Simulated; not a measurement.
# Charge state 0 of Si_Sc in Sc2Si2O7 (C2/m)

One charge state (0) of a antisite in Sc2Si2O7 (C2/m), run in a cell of 88 host atoms with 1 Sc taken out and 1 Si put in.

Calculated with an electronic-structure code; plane-wave PAW DFT, PBEsol; relaxation and single points of a defect supercell.

Most raw output is cut from this account.

### 1. The structure

The cell holds 88 atoms: 15 Sc, 17 Si and 56 O. Cell: a = 10.679 Å, b = 10.679 Å, c = 9.390 Å, α = 97.6°, β = 97.6°, γ = 105.3°. It derives from Sc2Si2O7 (space group C2/m). Nearest the centre at fractional (0.655, 0.345, 0.500): Si56 at 0.00 Å, O5 at 2.07 Å, O83 at 2.07 Å, O65 at 2.09 Å, O55 at 2.09 Å, O62 at 2.17 Å, O52 at 2.17 Å, Sc57 at 3.23 Å.

As a file:

The host's dielectric constants go in as inputs: principal values (3.42, 3.63, 3.74) for the electrons alone, principal values (9.15, 10.01, 12.25) with the ions, computed on the host (DFPT, PBEsol).

The cell's shortest repeat is 9.4 Å.

Spin is on, and the cell's moment is fixed at 1 μB.

### 2. Relaxing the atoms, PBEsol

Random displacements of about 0.05 Å break the site symmetry at the start, so that the relaxation can reach a distorted minimum if there is one. Forces are taken at the zone centre alone. The electron count is odd, so at least one spin is unpaired; this run locks the moment at 1 μB.

Input file q0_M1.relax/input.yaml:

```yaml
crystal:
  lattice:
    - [3.23970323, -4.24461095, -0.00073811]
    - [3.23970323, 4.24461095, -0.00073811]
    - [-1.02847496, 0.0, 4.58114321]
  atoms:
    - { symbol: Sc, position: [0.30955155, 0.69044845, 0.0] }
    - { symbol: Sc, position: [0.69044845, 0.30955155, 0.0] }
    - { symbol: Si, position: [0.22609823, 0.22609823, 0.40727972] }
    - { symbol: Si, position: [0.77390177, 0.77390177, 0.59272028] }
    - { symbol: O, position: [0.92239683, 0.60475754, 0.78813992] }
    - { symbol: O, position: [0.39524246, 0.07760317, 0.21186008] }
    - { symbol: O, position: [0.07760317, 0.39524246, 0.21186008] }
    - { symbol: O, position: [0.60475754, 0.92239683, 0.78813992] }
    - { symbol: O, position: [0.0, 0.0, 0.5] }
    - { symbol: O, position: [0.60309076, 0.60309076, 0.27857104] }
    - { symbol: O, position: [0.39690924, 0.39690924, 0.72142896] }
  supercell: [2, 2, 2]
  defects: [{ substitution: { at: 55, symbol: Si } }]
basis:
  ecutwfc: 420
  xc_grid: 2
hamiltonian:
  xc: pbesol
kpoints:
  mp_grid: { grid: [1, 1, 1] }
magnetization:
  spin_polarized: true
  initial_magnetization: 1
  spin_locking: { lock_magnetization: hard }
scf:
  occupations: { method: fixed }
  max_iter: 100
output:
  forces: true
  charged_corrections:
    epsilon: [[3.73, 0.0, 0.05], [0.0, 3.63, 0.0], [0.05, 0.0, 3.43]]
    static_epsilon: [[12.14, 0.0, -0.56], [0.0, 10.01, 0.0], [-0.56, 0.0, 9.26]]
relax:
  f_tol: 0.02
  max_steps: 80
  random_displacement: { amplitude: 0.05, seed: 3771 }
checkpoint:
  write: "../q0_M1.relax.run"
  compress: false
  write_wavefunctions: true
  write_every: 100000
```

Launch:

```console
$ dft run input.yaml --threads 4 --pin off --max-ram 6594MiB --backend cpu --events-out ev --progress --plain --runs-dir out
```

Elapsed: 2.4 min, on 4 threads of Arm Neoverse V2, shared host; peak memory 2.4 GiB; 9.5 min of CPU time.

The steps of the relaxation:

```tsv
step	energy less that of the first step (eV)	largest force component (eV/Å)
1	0.0000	3.7315
2	-1.7944	2.4474
3	-2.7502	0.4297
4	-2.8026	0.5127
5	-2.8360	0.7385
6	-2.9041	0.2912
7	-2.9785	0.1559
8	-3.0102	0.1563
9	-3.0179	0.0291
10	-3.0187	0.0132
```

The atoms that moved most (Å, from the sites as typed, ahead of the random displacement, the mean shift of all atoms taken out):

```tsv
atom	dx	dy	dz	length
O31	0.015	-0.442	-0.210	0.489
Si56	-0.386	-0.141	-0.006	0.411
O52	0.378	-0.059	-0.103	0.396
O55	-0.072	0.174	0.100	0.214
O64	0.004	0.166	-0.064	0.178
O28	0.148	-0.081	-0.014	0.169
O83	0.125	-0.015	0.091	0.156
O5	-0.038	-0.140	-0.003	0.145
```

The largest force component ends at 0.0132 eV/Å, within the tolerance of 0.02 eV/Å. The energy fell by 3.02 eV, counted from the randomly displaced start.

Neighbours of Si56 at the end:

```tsv
atom	distance (Å)
O55	1.751
O62	1.753
O5	1.873
O65	1.969
O83	2.539
O52	2.900
Si58	3.003
Sc57	3.126
Si47	3.136
Sc13	3.184
```

### 3. Levels and charges at this geometry

The relaxed structure is kept and the sampling changed to a 2×2×2 shifted mesh. This run also reports how far each state near the gap is spread, and the spin density at the nuclei.

The sampling is now a 2×2×2 shifted mesh.

Input file q0_M1.point/input.yaml:

```yaml
crystal:
  checkpoint: "../q0_M1.relax.run"
  host: checkpoint
basis:
  ecutwfc: 420
  xc_grid: 2
hamiltonian:
  xc: pbesol
kpoints:
  mp_grid: { grid: [2, 2, 2], shift: [0.5, 0.5, 0.5] }
magnetization:
  spin_polarized: true
  initial_magnetization: 1
  spin_locking: { lock_magnetization: hard }
scf:
  occupations: { method: fermi_dirac, width: 0.01 }
  max_iter: 100
output:
  forces: true
  eigenvalues: true
  charged_corrections:
    epsilon: [[3.73, 0.0, 0.05], [0.0, 3.63, 0.0], [0.05, 0.0, 3.43]]
    static_epsilon: [[12.14, 0.0, -0.56], [0.0, 10.01, 0.0], [-0.56, 0.0, 9.26]]
    defect_position: [0.654838, 0.345162, 0.5]
  eigenstates: { localisation: true }
  populations: true
  efg: {}
  band_densities: [{ bands: [v1, v1] }, { bands: [c1, c1] }]
  write_density: true
  write_potential: true
  volumetric_format: npy
  elf: true
checkpoint:
  read: "../q0_M1.relax.run"
  write: "../q0_M1.point.run"
  compress: false
  write_wavefunctions: false
  write_every: 100000
```

The job ended after 4.5 min (4 threads; peak memory 4.8 GiB; 18 min of CPU time).

Under PBEsol at a 2×2×2 shifted mesh the largest force component on this structure is 0.03 eV/Å.

States next to the filling edge at the first k-point, on the run's own zero (eigenstates.tsv). The participation number counts the atoms that a state is spread over, of 88; bands count from 0.

```tsv
spin	band	energy (eV)	occupation	participation	largest share on	share
down	278	5.846	1.00	23.7	O11	0.09
down	279	5.904	1.00	13.0	O77	0.17
down	280	5.943	1.00	14.4	O52	0.21
down	281	5.983	1.00	16.1	O52	0.18
down	282	6.046	1.00	13.0	O83	0.20
down	283	6.099	1.00	6.4	O83	0.35
down	284	10.099	0.00	6.0	Si56	0.37
down	285	10.599	0.00	12.8	Sc13	0.16
down	286	10.707	0.00	15.2	Sc13	0.15
down	287	10.806	0.00	18.6	Sc35	0.10
down	288	10.850	0.00	16.7	Sc2	0.12
up	279	5.889	1.00	16.2	O77	0.13
up	280	5.931	1.00	17.9	O52	0.17
up	281	5.960	1.00	18.8	O52	0.13
up	282	6.014	1.00	18.7	O52	0.14
up	283	6.065	1.00	8.1	O83	0.29
up	284	9.062	1.00	4.5	Si56	0.43
up	285	10.586	0.00	11.9	Sc12	0.17
up	286	10.700	0.00	16.8	Sc13	0.12
up	287	10.781	0.00	15.6	Sc57	0.16
up	288	10.843	0.00	17.2	Sc23	0.12
up	289	10.915	0.00	10.1	Sc57	0.26
```

Under PBEsol at the first k-point of a 2×2×2 shifted mesh, the highest filled state is spin up, spread over 5 of 88 atoms, and the lowest empty one, 1.04 eV above it, is spin down, spread over 6 of 88 atoms.

Valence electrons by atom (Löwdin), nearest atoms first, with the excess over far atoms of the same element, which can also hold differences between inequivalent host sites (the log counts sites from 0):

```tsv
atom	distance from the centre (Å)	electrons	excess
Si56	0.41	2.745	0.389
O55	1.92	6.729	-0.027
O65	1.98	6.727	-0.029
O5	2.02	6.739	-0.017
O62	2.11	6.729	-0.027
O83	2.19	6.744	-0.012
O52	2.56	6.750	-0.006
Sc57	3.25	9.710	0.000
```

The largest moments in the atoms' spheres: Si56 0.16, O83 0.07, O5 0.06, O65 0.04, O55 0.03, O62 0.02 μB.

Isotropic hyperfine couplings from the contact spin densities (Fermi contact term with core polarisation, no dipolar part), the largest:

```tsv
atom	isotope	distance from the centre (Å)	contact spin density (e/Å³)	A (MHz)
Si56	29Si	0.41	16.2	-2133.9
O83	17O	2.19	1.21	-108.4
O5	17O	2.02	1.09	-98.1
O65	17O	1.98	0.791	-71.0
O55	17O	1.92	0.648	-58.2
O62	17O	2.11	0.359	-32.2
O52	17O	2.56	0.166	-15.0
Sc57	45Sc	3.25	0.0617	9.9
Si80	29Si	3.39	0.0669	-8.8
Sc13	45Sc	3.50	0.0543	8.8
```

Spin density in the bc plane at fractional x = 0.655, through the centre, with atoms of Sc and O and Si within 0.45 Å of it.

Ten even steps from '0' (0.00 e/Å³) to '9' (0.26 e/Å³), each cell a mean:
```
000000000000000000000000000000
000000000000000000000000000000
000000000000000000000000000000
000000000000000000000000000000
000000000000000000000000000000
000000000000000000000000000000
000000000000000000000000000000
000000000000000000000000000000
000000000011000100000000000000
000000000134200110000000000000
000000000158510000000000000000
000000000159620000000000000000
000000000269510000000000000000
000000000255210000000000000000
000000110121100000000000000000
000000100000000000000000000000
000000000000000000000000000000
000000000000000000000000000000
000000000000000000000000000000
000000000000000000000000000000
000000000000000000000000000000
000000000000000000000000000000
000000000000000000000000000000
000000000000000000000000000000
```
Columns run along b (10.7 Å), rows up along c (9.4 Å). Atoms in or near the plane, at fractional coordinates: Sc at (0.35, 0.00), O at (0.20, 0.37), Si at (0.31, 0.50), Si at (0.11, 0.70), O at (0.04, 0.61), O at (0.20, 0.86), Sc at (0.85, 0.01), Si at (0.61, 0.21), O at (0.54, 0.10), O at (0.70, 0.36), Sc at (0.84, 0.50), Si at (0.61, 0.70), O at (0.70, 0.86).

Valence density in the bc plane at fractional x = 0.655, through the centre, with atoms of Sc and O and Si within 0.45 Å of it. It is the smooth field of the valence electrons, not physical close to the nuclei.

Ten steps, logarithmic in the rise over the least value, from '0' (0.0 e/Å³) to '9' (7.2 e/Å³), each cell a mean:
```
110112236899631111112236898621
000235544676310000135544665310
001357763222110001357764222110
012468863100000012468863100000
012467642000000012467642100000
123345421000000122345421000000
233333321000001233323321000001
455433221100012455433321100013
776533332221124676533222111135
886422233333234676422222455346
665311233333334554311124788645
432111232134322332111136999743
111123443233211111112236998621
000246765332210000135545676310
001368875321100001357764332100
001468874210000012468763100000
012356642100000012467642100000
122344421000000123345421000000
234323221000001233323321000001
565433221100012455433221100013
777532222111124676533222111125
786422222355446886422222455435
664211124788645765311124798744
332111126999743442111126999743
```
Columns run along b (10.7 Å), rows up along c (9.4 Å). Atoms in or near the plane, at fractional coordinates: Sc at (0.35, 0.00), O at (0.20, 0.37), Si at (0.31, 0.50), Si at (0.11, 0.70), O at (0.04, 0.61), O at (0.20, 0.86), Sc at (0.85, 0.01), Si at (0.61, 0.21), O at (0.54, 0.10), O at (0.70, 0.36), Sc at (0.84, 0.50), Si at (0.61, 0.70), O at (0.70, 0.86).

ELF in the bc plane at fractional x = 0.655, through the centre, with atoms of Sc and O and Si within 0.45 Å of it. It is the smooth field of the valence electrons, not physical close to the nuclei.

Ten even steps from '_' (0.01) to '@' (0.94), each cell a mean:
```
....____..--::..==##++##**....--::____..----..==##++##**..__
______--**%%##==::++**++::__________::**%%%%++::==**++..____
____..++%%%%%%##--________________..++%%%%%%%%==____________
____::**%%%%%%%%++..____..________..++%%%%%%%%++..__________
____::**%%%%%%**--________________::++%%%%%%**--____________
__....--**##**--________________....::++##++::______________
--==--....::::..____________..::==--....::::..____________..
##%%##==....::..__________..--**####==....::....________::++
%%%%%%**::::::......::--::::**%%%%%%**--::::....________==##
%%%%%%++........::--++##++--##%%%%%%++::......__..====..==%%
%%%%##--____..::::::**@@##--++%%%%**--..______::****##++::##
##**==..____..::..--##@@@@==::++++--..________++**::++**..==
::::____::==++++==--##@@@@==......____..--::..++##==##++__..
______::**%%%%%%##==##%%**::________::**####==::++**++::____
____..++%%%%##%%##======::________..++%%%%%%##--....________
____..++%%####%%**::..____________..++%%%%%%%%++..__________
____..==%%%%%%**--________________::++%%%%%%**--____________
__....::==**++--________________....--**##++::______________
--====::....::..______________::--::....::::..____________..
##%%%%++::..::..__________..==**####==....::....________::++
%%%%%%##--::::....________--##%%%%%%**::::::....________==##
%%%%%%**::......__..====::--%%%%##%%**::......__..==++::--%%
%%%%##--________::**####++::##%%%%##==________::****##**::**
****==..________++**..==**::==####++..________++**..==**::--
```
Columns run along b (10.7 Å), rows up along c (9.4 Å). Atoms in or near the plane, at fractional coordinates: Sc at (0.35, 0.00), O at (0.20, 0.37), Si at (0.31, 0.50), Si at (0.11, 0.70), O at (0.04, 0.61), O at (0.20, 0.86), Sc at (0.85, 0.01), Si at (0.61, 0.21), O at (0.54, 0.10), O at (0.70, 0.36), Sc at (0.84, 0.50), Si at (0.61, 0.70), O at (0.70, 0.86).

### 4. A twin run

The same structure is run with another model, to see what that does to the forces and levels; the change is named below.

Input file q0_M1.try1/input.yaml:

```yaml
crystal:
  lattice:
    - [6.47940647, -8.4892219, -0.00147621]
    - [6.47940647, 8.4892219, -0.00147621]
    - [-2.05694992, 0.0, 9.16228642]
  atoms:
    - { symbol: Sc, position: [0.15505377, 0.34841684, 0.00234992] }
    - { symbol: Sc, position: [0.34306239, 0.1543857, -0.00166005] }
[... 1 atom line left out ...]
    - { symbol: Si, position: [0.39453673, 0.38320561, 0.29925032] }
    - { symbol: O, position: [0.46659931, 0.29069831, 0.39372017] }
[... 41 atom lines left out ...]
    - { symbol: Si, position: [0.60892036, 0.11548439, 0.206358] }
[... 4 atom lines left out ...]
    - { symbol: O, position: [0.83339112, 0.48464691, 0.38283087] }
[... 2 atom lines left out ...]
    - { symbol: O, position: [0.68454652, 0.20448771, 0.37165403] }
    - { symbol: Si, position: [0.63331479, 0.30659194, 0.49929261] }
    - { symbol: Sc, position: [0.84750438, 0.15562318, 0.50091803] }
    - { symbol: Si, position: [0.61476001, 0.11225641, 0.70476692] }
    - { symbol: Si, position: [0.88045729, 0.38661255, 0.79036223] }
[... 2 atom lines left out ...]
    - { symbol: O, position: [0.54269498, 0.19637705, 0.59643572] }
[... 2 atom lines left out ...]
    - { symbol: O, position: [0.78912552, 0.29946259, 0.63248262] }
[... 17 atom lines left out ...]
    - { symbol: O, position: [0.70994788, 0.54874963, 0.61584633] }
[... 4 atom lines left out ...]
    - { symbol: O, position: [0.69576035, 0.70183892, 0.86474939] }
  host:
    repeats: [2, 2, 2]
    atoms:
      - { symbol: Sc, position: [0.30955155, 0.69044845, 0.0] }
      - { symbol: Sc, position: [0.69044845, 0.30955155, 0.0] }
      # ... 9 more atoms of the perfect host
basis:
  ecutwfc: 420
  xc_grid: 2
hamiltonian:
  xc: pbe
kpoints:
  mp_grid: { grid: [1, 1, 1] }
magnetization:
  spin_polarized: true
  initial_magnetization: 1
  spin_locking: { lock_magnetization: hard }
scf:
  occupations: { method: fixed }
  max_iter: 100
output:
  forces: true
  eigenvalues: true
  charged_corrections:
    epsilon: [[3.73, 0.0, 0.05], [0.0, 3.63, 0.0], [0.05, 0.0, 3.43]]
    static_epsilon: [[12.14, 0.0, -0.56], [0.0, 10.01, 0.0], [-0.56, 0.0, 9.26]]
    defect_position: [0.654838, 0.345162, 0.5]
```

Run time: 32 s. Hardware: 4 threads; peak memory 2.2 GiB; 2.1 min of CPU time.

The run converged with other settings, drawn as a test and not checked for convergence; the results below rest on the first set.

What was changed: hamiltonian.xc = "pbe" (was "pbesol").

From the caveats of place-levels on the PBEsol run of this state at a 2×2×2 shifted mesh, each cut to its opening words:

- charge 0 (1 μB): its displacements don't fall off away from the defect: farther atoms stand 0.051 Å off the host's places

### 5. Results

```yaml
charge: 0
total_moment: 1.00 μB, locked in the input
energy_gained_in_the_first_finished_relaxation_of_this_state_as_set_up: 3.02 eV, from the randomly displaced start
largest_displacement_from_the_ideal_sites: 0.49 Å
neighbours_of_si56: O 1.75, O 1.75, O 1.87, O 1.97, O 2.54, O 2.90 Å
move_of_si56_off_its_site: 0.41 Å
highest_filled_state_at_the_first_k_point: spin up, spread over 5 of 88 atoms
lowest_empty_state_at_the_first_k_point: 1.04 eV above it, spin down, spread over 6 of 88 atoms
largest_contact_hyperfine_coupling: -2134 MHz (29Si, Si56)
```

**Reading.** At charge 0 the cell relaxes by 3.02 eV from its start (a figure that depends in part on that start) in its first finished relaxation; after the last one (PBEsol) atoms stand up to 0.49 Å from the ideal sites; at the first k-point the highest filled state is spread over 5 of 88 atoms and the lowest empty one lies 1.04 eV above it. place-levels (PBEsol) holds charge 0 at 1 μB, and puts (+1/0) at 4.39 eV above the valence top, with a gap of 4.43 eV. The energy fell by 3.019 eV from the randomly displaced start; against the sites as typed, O31 ends farthest off, by 0.49 Å, once the mean shift is taken out. Limits: PBEsol makes the gap too small and tends to spread out bound carriers.

[Logs are printed without paths, hosts, clocks, repeated set-up lines and the standing remarks that a program may print on its own settings, such as how far it seeks lower states.]

[Hosts, paths, dates, database ids (printed as entryN), source tags and the programs' standing remarks are cut or masked in the printed files.]

[A defect's name tells the site on which it was built; relaxed atoms can leave that site.]

[For some hosts the program warned that the k-mesh of the response run may be too coarse for force constants and the static dielectric constant; such warnings are not shown here.]
